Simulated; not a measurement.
# The interstitial O_i (bond centre) in Si (Fd-3m) at charge 0, part 2 of 2

Wanted: the geometry of O_i (bond centre) at charge 0 in Si (Fd-3m), and the states that it brings. We take a cell of 216 host atoms with 1 O put in.

Plane-wave PAW DFT, LDA; relaxation and single points of a defect supercell.

So far. Step 2 (Geometry, LDA): Among the bonds that opened: Si105–Si109 2.34 to 3.19 Å.

### Step 3. Single point on the relaxed structure

Level of this step: plane-wave PAW DFT, LDA; single point of a neutral defect supercell on the structure relaxed with LDA.

This run also reports how far each state near the gap is spread, and the spin density at the nuclei.

q0_M2.point/input.yaml

```yaml
crystal:
  checkpoint: "../q0_M2.relax_smeared.run"
  host: checkpoint
basis:
  ecutwfc: 420
  xc_grid: 2
hamiltonian:
  xc: lda
kpoints:
  mp_grid: { grid: [1, 1, 1] }
magnetization:
  spin_polarized: true
  initial_magnetization: 2
  spin_locking: { lock_magnetization: hard }
scf:
  occupations: { method: fermi_dirac, width: 0.01 }
  max_iter: 100
output:
  forces: true
  eigenvalues: true
  charged_corrections:
    epsilon: 13.23
    static_epsilon: 13.23
    defect_position: [0.375, 0.375, 0.375]
  eigenstates: { localisation: true }
  populations: true
  efg: {}
  band_densities: [{ bands: [v1, v1] }, { bands: [c1, c1] }]
  write_density: true
  write_potential: true
  volumetric_format: npy
checkpoint:
  write: "../q0_M2.point.run"
  compress: false
  write_wavefunctions: false
  write_every: 100000
```

Run with:

```console
$ dft run input.yaml --threads 4 --pin off --max-ram 14131MiB --backend cpu --events-out ev --progress --plain --runs-dir out
```

Numbers of over 12 decimals in the logs are rounded to 6 here.

The log of the run:

```text
[...]
crystal.checkpoint: the structure is that of <dir>, a `relax` run, at its step 9: its result, under lda at a charge of 0 e; 217 atoms read, 0 with a starting moment; no density is read with it (checkpoint.read); crystal.structure_sha256 for this input is
[...]
Crystal: 217 atoms, lattice volume = 4256.168 Å³
Basis set: ecut = 420 eV, 83119 PW (Γ), exchange–correlation on 240×240×240 points (8 copies of the dense FFT grid, shifted against one another)
Bands: 653, of which v1, the nominal top of the filled ones, is band 435 counted from 1 (434 counted from 0)
Symmetry: 1 space group operations
[...]
k-points: 1
[...]
Starting moments: Σ|m| = 2 μB on 217 of 217 sites
[...]
SCF iter   1: F=—  HF=-132064.599206 eV  |F-HF|=—  |Δ(HF+E_count)|=         —  Δρ=2.95e-2 (↑2.94e-2 ↓2.95e-2)  dr2=3.11e2  dr2_m=1.47e-3  M=2.000 μB ∫|m|=2.001 μB  β_m=0.30  ethr=3.10e-3  ⟨swp⟩=6.0  Hψ=6147  notcnv=0  defer=243
[...]
SCF iter  15: F=-132019.581400 eV  HF=-132019.581400 eV  |F-HF|=1.17e-8  |Δ(HF+E_count)|=   2.24e-8  Δρ=3.68e-7 (↑3.68e-7 ↓2.09e-7)  dr2=2.17e-8  dr2_m=7.71e-10  M=2.000 μB ∫|m|=2.001 μB  ethr=1.15e-11  ⟨swp⟩=20.0  Hψ=12912  notcnv=0
SCF 1 converged in 15 iterations: F = -132019.581400 eV  dr2 = 2.17e-8
[...]
SCF converged after 15 iterations
[...]
Magnetization: 2.0000 μB (436.0000 up, 434.0000 down)
Absolute magnetization: 2.0013 μB (∫|ρ↑−ρ↓|, with the PAW one-centre terms)
[...]
Per-site moments (μB) at R_I (Å): [(0.00395991, 0.963870), (0.00332031, 0.961562), (0.00339813, 0.960478), [... 214 left out ...]
Free energy (F): -132019.581400 eV
[...]
Internal energy: -132019.554379 eV  (E = F + TS)
E sigma→0 (E₀):  -132019.567889 eV
Entropy (-TS):   -0.027021 eV (-0.125 meV/atom)
Fermi energy:    6.497333 (↑ 6.772770, ↓ 6.238627) eV
[...]
--- Forces (eV/Å), atoms counted from 1 ---
  atom   1  Si     0.00025844     0.00017435     0.00011811
  atom   2  Si     0.00015525     0.00013542    -0.00013099
  [... 13 atoms left out ...]
  atom  16  Si     0.00047416     0.00015731     0.00005811
  [... 14 atoms left out ...]
  atom  31  Si    -0.00031903     0.00120834    -0.00013369
  [... 46 atoms left out ...]
  atom  78  Si    -0.00150283    -0.00069005    -0.00035099
  [... 9 atoms left out ...]
  atom  88  Si     0.00051216    -0.00075947     0.00049055
  [... 16 atoms left out ...]
  atom 105  Si     0.00167437     0.00100439     0.00094388
  atom 106  Si    -0.00163150    -0.00071728    -0.00062943
  atom 107  Si     0.00033936     0.00117639     0.00087415
  atom 108  Si     0.00014709     0.00031111     0.00009685
  atom 109  Si     0.00110974    -0.00113046    -0.00073894
  [... 107 atoms left out ...]
  atom 217  O     -0.00274687     0.00024868    -0.00065300
  max |Σ_I F_I| component: 1.31e-5 eV/Å
--- PAW observables at the nuclei: V_zz in 10²¹ V/m², potentials from the cell's mean, atoms counted from 1 ---
  [... 30 lines on atoms farther from the defect left out ...]
  atom  16  Si V_zz =    -0.857194   η = 0.9323   by run symmetry: allowed
            electrostatic potential = -1359.238929 V   contact ρ = 12691.819242 e/Å³   contact ρ_s (e/Å³): all electrons +0.003777, valence +0.006048
  [... 28 lines on atoms farther from the defect left out ...]
  atom  31  Si V_zz =    -0.771284   η = 0.6903   by run symmetry: allowed
[...]
atom  78  Si V_zz =    -0.942356   η = 0.9694   by run symmetry: allowed
[...]
atom  88  Si V_zz =    +0.224299   η = 0.9529   by run symmetry: allowed
[...]
atom 105  Si V_zz =    +2.965433   η = 0.1130   by run symmetry: allowed
[...]
atom 106  Si V_zz =    -0.770290   η = 0.6968   by run symmetry: allowed
[...]
atom 107  Si V_zz =    -0.944299   η = 0.9695   by run symmetry: allowed
[...]
atom 108  Si V_zz =    -0.856029   η = 0.9285   by run symmetry: allowed
[...]
atom 109  Si V_zz =    +2.963918   η = 0.1120   by run symmetry: allowed
[...]
atom 217  O  V_zz =    +8.399048   η = 0.1009   by run symmetry: allowed
[...]
--- Band table (eV) ---
[...]
--- Löwdin populations: 217 sites ---
  site symbol       q [e]    m [muB]
     0     Si      3.9652     0.0093
     1     Si      3.9600     0.0068
  [... 13 atoms left out ...]
    15     Si      3.9949     0.0089
  [... 14 atoms left out ...]
    30     Si      4.0061     0.0078
  [... 46 atoms left out ...]
    77     Si      3.9797     0.0099
  [... 9 atoms left out ...]
    87     Si      3.9566     0.0078
  [... 16 atoms left out ...]
   104     Si      3.4407     0.0239
   105     Si      4.0060     0.0078
   106     Si      3.9795     0.0100
   107     Si      3.9952     0.0088
   108     Si      3.4407     0.0239
  [... 107 atoms left out ...]
   216      O      6.7509     0.0011
  spilling = 0.009361 (of n_electrons = 870.000000)
--- Band densities, each state counted as filled ---
  window                                       electrons  max residual (eV)  cut levels
  bands: [v1, v1]                    1.000000 + 1.000000             8.9e-9           2
  bands: [c1, c1]                    1.000000 + 1.000000             3.9e-4           0
```

It took 13 min on 4 threads of Arm Neoverse V1, shared host; peak memory 10 GiB; 53 min of CPU time.

From eigenstates.tsv, first k-point; energies on the run's zero. The participation number counts the atoms that a state is spread over, of 217; bands count from 0.

```
spin  band  energy (eV)  occupation  participation  largest share on  share
down   429        5.674        1.00          150.0              Si15   0.01
down   430        5.716        1.00          145.2             Si111   0.01
down   431        5.721        1.00          143.7              Si12   0.01
down   432        6.206        0.96          211.7              Si87   0.01
down   433        6.238        0.52          215.9             Si187   0.01
down   434        6.238        0.52          215.9             Si204   0.01
down   435        6.774        0.00          199.6             Si105   0.01
down   436        6.813        0.00          202.7              Si66   0.01
down   437        6.814        0.00          201.3             Si196   0.01
down   438        6.815        0.00          189.3             Si200   0.01
down   439        6.818        0.00          175.6              Si66   0.01
  up   430        5.706        1.00          145.3             Si111   0.01
  up   431        5.711        1.00          143.9              Si12   0.01
  up   432        6.201        1.00          211.7              Si87   0.01
  up   433        6.227        1.00          215.9             Si187   0.01
  up   434        6.227        1.00          215.9             Si205   0.01
  up   435        6.756        0.84          198.1             Si105   0.01
  up   436        6.805        0.04          193.8              Si70   0.01
  up   437        6.806        0.03          201.2             Si196   0.01
  up   438        6.807        0.03          192.0             Si198   0.01
  up   439        6.811        0.02          176.1              Si66   0.01
  up   440        6.811        0.02          177.5             Si215   0.01
```

Löwdin populations of the atoms near the centre, and their excess over far atoms of the same element, which can also hold differences between inequivalent host sites (the log counts sites from 0):

| atom | distance from the centre (Å) | electrons | excess |
| --- | --- | --- | --- |
| O217 | 0.30 | 6.751 | - |
| Si109 | 1.59 | 3.441 | -0.522 |
| Si105 | 1.60 | 3.441 | -0.522 |
| Si31 | 3.04 | 4.006 | 0.043 |
| Si106 | 3.04 | 4.006 | 0.043 |
| Si108 | 3.07 | 3.995 | 0.033 |
| Si16 | 3.08 | 3.995 | 0.032 |
| Si78 | 3.12 | 3.980 | 0.017 |

The atoms' spheres hold 0.77 of the 2 μB, none over 0.01 μB.

Contact couplings A = (2/3) μ0 ge μB gN μN ρs / (2S h), for each element's most abundant magnetic isotope:

```csv
atom,isotope,distance from the centre (Å),contact spin density (e/Å³),A (MHz)
Si105,29Si,1.60,0.184,-12.1
Si109,29Si,1.59,0.184,-12.1
Si81,29Si,6.16,0.130,-8.6
Si181,29Si,6.15,0.130,-8.6
Si117,29Si,6.16,0.124,-8.2
Si97,29Si,6.16,0.124,-8.2
Si33,29Si,6.16,0.117,-7.7
Si133,29Si,6.16,0.116,-7.7
Si113,29Si,4.83,0.111,-7.3
Si101,29Si,4.82,0.111,-7.3
```

Valence density in the ac plane at fractional y = 0.375, through the centre, with atoms of O within 0.45 Å of it. It is the smooth field of the valence electrons, not physical close to the nuclei.

Values in e/Å³, 13 rows by 16 columns, each cell a mean:
```
0.2 0.1 0.1 0.2 0.4 0.3 0.1 0.1 0.2 0.4 0.4 0.2 0.1 0.1 0.3 0.5
0.1 0.1 0.3 0.5 0.3 0.1 0.1 0.2 0.4 0.3 0.1 0.1 0.1 0.4 0.4 0.2
0.1 0.3 0.4 0.2 0.1 0.1 0.2 0.5 0.3 0.1 0.1 0.2 0.4 0.4 0.1 0.1
0.4 0.4 0.2 0.1 0.1 0.3 0.4 0.2 0.1 0.1 0.2 0.5 0.3 0.1 0.1 0.2
0.3 0.1 0.1 0.1 0.4 0.4 0.2 0.1 0.1 0.3 0.4 0.3 0.1 0.1 0.2 0.4
0.1 0.1 0.2 0.4 0.3 0.1 0.1 0.1 0.4 0.4 0.2 0.1 0.1 0.3 0.4 0.3
0.1 0.2 0.4 0.3 0.1 0.0 0.1 0.4 0.4 0.2 0.1 0.1 0.3 0.4 0.2 0.1
0.3 0.4 0.3 0.1 0.0 0.5 1.7 0.3 0.1 0.1 0.1 0.4 0.4 0.2 0.1 0.1
0.4 0.2 0.1 0.1 0.2 0.7 1.9 0.1 0.1 0.2 0.4 0.4 0.1 0.1 0.1 0.3
0.2 0.1 0.1 0.3 0.5 0.2 0.1 0.1 0.3 0.4 0.3 0.1 0.1 0.2 0.4 0.4
0.1 0.2 0.3 0.4 0.2 0.1 0.1 0.3 0.4 0.2 0.1 0.1 0.2 0.4 0.4 0.1
0.2 0.4 0.4 0.1 0.1 0.1 0.3 0.4 0.2 0.1 0.1 0.3 0.4 0.3 0.1 0.1
0.5 0.3 0.1 0.1 0.2 0.4 0.4 0.1 0.1 0.1 0.3 0.5 0.2 0.1 0.1 0.2
```
Columns run along a (16.2 Å), rows up along c (16.2 Å). Atoms in or near the plane, at fractional coordinates: O at (0.39, 0.38).

Electrostatic potential energy in the ac plane at fractional y = 0.375, through the centre, with atoms of O within 0.45 Å of it. With pseudopotentials it is smooth inside the atoms' cores, unlike the true potential.

Ten even steps from '0' (-21 eV) to '9' (10 eV), each cell a mean:
```
35899999987775336899999987765347899999887764
89999999862147889999999741157889999998731268
99999987763357999999877753368999999877643478
99998731268889999998621478899999998511578899
99877742478999999877643579999998777633689999
97411578899999987312688999999986203788999999
77533689999998777434789999998776435799999987
14788999999974115788999999974025789999999862
35799999987775336899999987765347899999987764
89999999862137889999999862147889999998731268
99999987763257999999876665468999999877643478
99998731368889999998620158899999997511578899
99877742478999999877753579999998777533689999
97411578899999998655688999999986214788999999
77533689999999960016899999988776435799999987
14788999999987762149999999873126889999999862
35799999988776678999999987764247899999987764
89999999852147889999999741157889999998731268
99999987752258999999877753368999999877642478
99998731467889999998521478899999997411578899
99877642479999998877643589999998777533689999
97412578899999987312688999999986214788999999
77523689999998776424789999988776435799999987
14788999999975125788999999873126889999999862
```
Columns run along a (16.2 Å; values clipped at the 3rd and 97th percentile), rows up along c (16.2 Å). Atoms in or near the plane, at fractional coordinates: O at (0.39, 0.38).

From the caveats of place-levels on the LDA run of this state at the zone centre alone, each cut to its opening words:

- charge 0 (2 μB): its only k-point is the zone centre, where a defect's energies can be off by tenths of an eV or more
- charge 0 (2 μB): its moments are held at its close (magnetization.spin_locking), by a field of 0.267 eV a Bohr magneton, and its energy and levels are of the state that this [...]

### Step 4. Results

```
charge                                                                 : 0
total moment                                                           : 2.00 μB, locked in the input
energy over the lowest state of this charge, uncorrected               : 0.51 eV
energy gained in the first finished relaxation of this state as set up : 14.23 eV, from the start as set up
largest displacement from the places given at the start                : 0.43 Å
neighbours of O217                                                     : Si 1.62, Si 1.62, Si 2.94, Si 2.94, Si 3.09, Si 3.09 Å
states at the filling edge                                             : filled in part
```

At charge 0 the cell relaxes by 14.23 eV from its start (a figure that depends in part on that start) in its first finished relaxation; after the last one (LDA) atoms stand up to 0.43 Å from the places given at the start. place-levels (LDA) holds charge 0 at 0 μB (lowest) and 2 μB (0.51 eV over the lowest). Another run of this charge, with another spin or start, lies 0.51 eV lower under LDA at the zone centre alone, so this is not the ground state. The energy fell by 14.231 eV from the randomly displaced start; against the sites as typed, Si105 ends farthest off, by 0.43 Å, once the mean shift is taken out. Under LDA at the zone centre alone, some levels at the filling edge are filled in part, under a smearing of 0.01 eV. Under LDA the spin or a carrier reads as spread out; as far as it is, those hyperfine couplings shrink as the cell grows and aren't those of a centre alone. Keep in mind: LDA makes the gap too small and tends to spread out bound carriers.

[Logs are printed without paths, hosts, clocks, repeated set-up lines and the standing remarks that a program may print on its own settings, such as how far it seeks lower states.]

[Hosts, paths, dates, database ids (printed as entryN), source tags and the programs' standing remarks are cut or masked in the printed files.]

[A defect's name tells the site on which it was built; relaxed atoms can leave that site.]

[For some hosts the program warned that the k-mesh of the response run may be too coarse for force constants and the static dielectric constant; such warnings are not shown here.]
